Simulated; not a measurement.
Rows from a G0W0 calculation on SbSI (Pnma) (G0W0 on LDA, plane waves, PAW; 2×4×2 mesh, 174 empty bands, screening to 36 eV), in eV. Spin-orbit coupling is left out.

The database entry behind the starting cell differs from later determinations by our own check (chain axis about 1.5 % long), so it need not match the best structure at ambient conditions.

```
row      Σx     Σc     Vxc     Z
  A  -17.08   2.07  -15.35  0.75
  B   -9.24  -3.06  -13.21  0.77
  C   -9.53  -3.12  -13.60  0.77
  D   -9.26  -3.32  -13.55  0.77
  E  -17.24   2.02  -15.62  0.75
  F   -9.75  -2.93  -13.67  0.78
```

Q: Which rows are filled states and which are empty ones, and how can one tell?

Filled: A and E. Empty: B, C, D and F. The sign of Σc tells: for a filled state bare exchange, which holds its interaction with itself, lies below Vxc (Σx − Vxc is -1.6 eV or lower here) and screening gives part back as a positive Σc. For an empty state Σx lies above Vxc (+3.9 eV or more) and the Coulomb hole leaves Σc negative.

The run (G0W0, LDA, SbSI, 12 atoms, k-mesh 2×4×2, cutoff 420 eV, 174 empty bands, screening cutoff 36 eV, contour deformation) took 21 s on 1 × NVIDIA H100 80GB HBM3 (shared by up to 6 runs) with 3 threads of AMD EPYC 7R13 (Zen 3), shared host.

[Paths, hosts, dates, memory and timing lines, banners, echoed tables and standing remarks are left out of the program output.]

[Logs are printed without paths, hosts, clocks, repeated set-up lines and the standing remarks that a program may print on its own settings, such as how far it seeks lower states.]

[Runs of the session that timed out or met a known fault of the program may be left out.]

[Cells called generated may have been cut or substituted from an entry of the Crystallography Open Database or the Materials Project.]

[Hosts, paths, dates, database ids (printed as entryN), source tags and the programs' standing remarks are cut or masked in the printed files.]
